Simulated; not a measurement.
# CrCl3: checking a spin model with pencil and paper

Task: from a short table of exchange couplings for CrCl3, derive the molecular field and what follows from it.

Program: an electronic-structure code. Level of theory: PBE with U = 3.5 eV on Cr d; plane-wave spin-polarised DFT, collinear, PAW, exchange couplings from one run's states; PAW set soft_1. Results are calculated unless marked as measured.

## 1. The structure

Symmetry: R-3, No. 148, trigonal system. Conventional cell: a = 5.996 Å, b = 5.996 Å, c = 17.885 Å, α = 90.00°, β = 90.00°, γ = 120.00°. Nearest to Cr lie 6 Cl at 2.35 Å. Nearest to Cl lie 2 Cr at 2.35 Å. Farther neighbours and most contacts between anions are not listed.

Coordinates:

```cif
data_structure
_symmetry_space_group_name_H-M 'R-3:H'
_symmetry_Int_Tables_number 148
_cell_length_a 5.9961
_cell_length_b 5.9961
_cell_length_c 17.8852
_cell_angle_alpha 90.000
_cell_angle_beta 90.000
_cell_angle_gamma 120.000
_cell_volume 556.88
loop_
_atom_site_label
_atom_site_type_symbol
_atom_site_symmetry_multiplicity
_atom_site_Wyckoff_symbol
_atom_site_fract_x
_atom_site_fract_y
_atom_site_fract_z
_atom_site_occupancy
Cr1 Cr 6 c 0.33333 0.66667 0.33320 1
Cl1 Cl 18 f 0.31069 0.97765 0.25866 1
```

## 2. Given

File input.yaml:

```yaml
crystal:
  lattice:
    - [2.9980550308, 1.7309278791, 5.9617363935]
    - [-2.9980550308, 1.7309278791, 5.9617363935]
    - [0.0, -3.4618557582, 5.9617363935]
  atoms:
    - { symbol: Cr, position: [0.33346941, 0.33346941, 0.33346941], spin: 2.8 }
    - { symbol: Cr, position: [0.66653059, 0.66653059, 0.66653059], spin: 2.8 }
    - { symbol: Cl, position: [0.7189922, 0.07437532, 0.43065408] }
    - { symbol: Cl, position: [0.92562468, 0.56934592, 0.2810078] }
    - { symbol: Cl, position: [0.07437532, 0.43065408, 0.7189922] }
    - { symbol: Cl, position: [0.56934592, 0.2810078, 0.92562468] }
    - { symbol: Cl, position: [0.2810078, 0.92562468, 0.56934592] }
    - { symbol: Cl, position: [0.43065408, 0.7189922, 0.07437532] }
magnetization:
  spin_polarized: true
kpoints:
  mp_grid: { grid: [6, 6, 6] }
  band_path:
    path:
      - [0.0, 0.0, 0.0]
      - [-0.5, -0.5, -0.5]
      - [-0.5, -0.222864704, -0.777135296]
      - [-0.222864704, 0.222864704, -0.5]
      - [0.0, 0.0, -0.5]
      - [0.0, 0.0, 0.0]
      - [0.0, 0.361432352, -0.361432352]
    npoints: 11
hamiltonian:
  xc: pbe
  hubbard:
    sites: [{ species: Cr, l: d, u_eff: 3.5, starting_ns: occupation_matrices }]
    projectors: ortho-atomic
  pseudopotentials: { kind: paw, paw: { folder: soft_1 } }
scf:
  occupations: { method: fermi_dirac, width: 0.05 }
  lower_state_search: "off"
output:
  write_bands: true
  eigenstates:
    nscf_kmesh: { grid: [8, 8, 8] }
    top_band: c70
    exchange_couplings: { magnetic: [{ species: Cr }] }
checkpoint:
  read: ground.run
```

Launch:

```sh
$ dft run input.yaml --threads 4 --pin off --max-ram 15360MiB --backend cpu --events-out ev --progress --plain --runs-dir out
```

Numbers of over 12 decimals in the logs are rounded to 6 here.

Output:

```text
[...]
k-point 0 ↑: bands = [... 31 lower, 1.9054, 2.1350, 2.5315, 2.5968, 2.5968, 2.8298, 2.8298, 5.5057, ... 7 higher]
  k-point 1 ↑: bands = [... 31 lower, 1.9304, 2.1692, 2.5130, 2.5525, 2.5983, 2.7401, 2.8718, 5.4675, ... 7 higher]
  k-point 2 ↑: bands = [... 31 lower, 2.0202, 2.2747, 2.3808, 2.4784, 2.5991, 2.7025, 2.9426, 5.4246, ... 7 higher]
  k-point 39 ↓: bands = [... 31 lower, 2.5184, 7.0555, 7.0555, 7.2106, 7.2106, 7.3055, 7.3218, 7.5957, ... 7 higher]
Occupation matrices written to <dir>
[key lines of the parts left out:]
SCF converged after 19 iterations
Magnetization: 6.0000 μB (38.0000 up, 32.0000 down)
Free energy (F): -13237.585363 eV
Fermi energy:    4.151726 eV
```

The job ended after 25 min (4 threads of Intel Xeon Platinum 8259CL at 2.50GHz (Skylake/Cascade Lake), shared host; peak memory 3.5 GiB; 1.7 h of CPU time).

This run about the ferromagnetic state, at constrained moments, gave the couplings below. The convention is E = −Σ J_ij e_i·e_j over ordered pairs of unit vectors, so every pair counts twice and J > 0 favours parallel moments. The Cr atoms that carry the moments see the same couplings, so one of them stands for all; s is +1 for neighbours whose moment is parallel in this state and −1 for opposed ones.

| distance (Å) | neighbours z | s | J (meV) |
| --- | --- | --- | --- |
| 3.46 | 3 | +1 | 4.03 |
| 5.96 | 1 | +1 | 0.0116 |
| 6.00 | 6 | +1 | 0.166 |

Shells beyond 6.00 Å are left out: from this cut on the running sum stays, over the next shells, within 2.5 % of the sum out to 11.9 Å, so closeness to the program's value is partly built in; the exercise shows the formula.

## 3. Mean-field temperature

Replace the neighbours of one spin by their thermal mean, ⟨e_j⟩ = s_j m ẑ. Since each pair enters the energy twice, the spin feels E = −h e_z with h = 2 J₀ m and J₀ = Σ z s J. A classical unit vector in this field has m = L(h/k_BT), and the Langevin function starts as L(x) ≈ x/3. A solution with m ≠ 0 first appears where 2 J₀/(3 k_BT) = 1.

| distance (Å) | z × s × J | term (meV) | running J₀ (meV) | 2 J₀/3k_B (K) |
| --- | --- | --- | --- | --- |
| 3.46 | 3 × (+1) × (4.03) | 12.1 | 12.1 | 93.5 |
| 5.96 | 1 × (+1) × (0.0116) | 0.0116 | 12.1 | 93.6 |
| 6.00 | 6 × (+1) × (0.166) | 0.996 | 13.1 | 101 |

With k_B = 0.08617 meV/K: T = 2 × 13.10 / (3 × 0.08617) = 101 K. The program, summing all shells, gives 102 K.

## 4. A check against total energies

The energy of a collinear order is −Σ z s J a spin, with the signs s of that order. Summed by program over every pair out to 11.9 Å, against the free energies of self-consistent runs at a smearing of 0.05 eV (meV a magnetic atom, above «ferro ++»; q in fractions of the reciprocal vectors of the smallest cell):

| typed order | from the couplings | self-consistent | largest moment (μB) |
| --- | --- | --- | --- |
| antiferro +− | 24.1 | 20.5 | 2.78 |

## 5. Results

| Item | Value |
| --- | --- |
| J₀ from the table | 13.1 meV |
| mean-field temperature by hand | 101 K |
| mean-field temperature of the program | 102 K |

In words: The table gives J₀ = 13.1 meV and a mean-field temperature of 101 K, 0.99 % from the program's value. Summed by distance, the neighbours at 3.46 Å support the order most, with 12.1 meV. The couplings miss the energies of the other orders by up to 18 %; leaving out the last 1 Å of pairs moves the sums by under 0.01 meV. Fluctuations lower the estimate: 44.5 K by Tyablikov, against 102 K in mean field. The measured 15 K (Neel temperature, onset of (0,0,9/2) magnetic Bragg peak; “Gapless Dirac magnons in CrCl3” (2021, arxiv:2110.10771)) is not set against the computed temperatures: the state computed is of another kind than the measured one, or its couplings lead away from it.

Caveats: This exercise is set only for crystals whose listed pairs give the program's mean-field value within 4 %, so that agreement is no test of the method. Temperatures are for classical spins of fixed length. The cell is a computed entry of a database, at its computed volume; whether it is the phase that this substance takes at low temperature was not checked, so the results belong to this structure alone. Left out of this account: 1 Monte Carlo run that failed a check (kept pairs that miss the full mean field or do not join the spins in all directions, a cold end out of equilibrium, or a doubtful anisotropy). The program's own search for lower states was off in the run that this rests on.

[Logs and program files are shortened in this print: banners, set-up blocks, solver, clock and traceback lines can be left out without a mark of their own.]

[Logs are printed without paths, hosts, clocks, repeated set-up lines and the standing remarks that a program may print on its own settings, such as how far it seeks lower states.]

[Hosts, paths, dates, database ids (printed as entryN), source tags and the programs' standing remarks are cut or masked in the printed files.]

[Where a cell is said to come from a database of computed structures, the database is the Materials Project.]
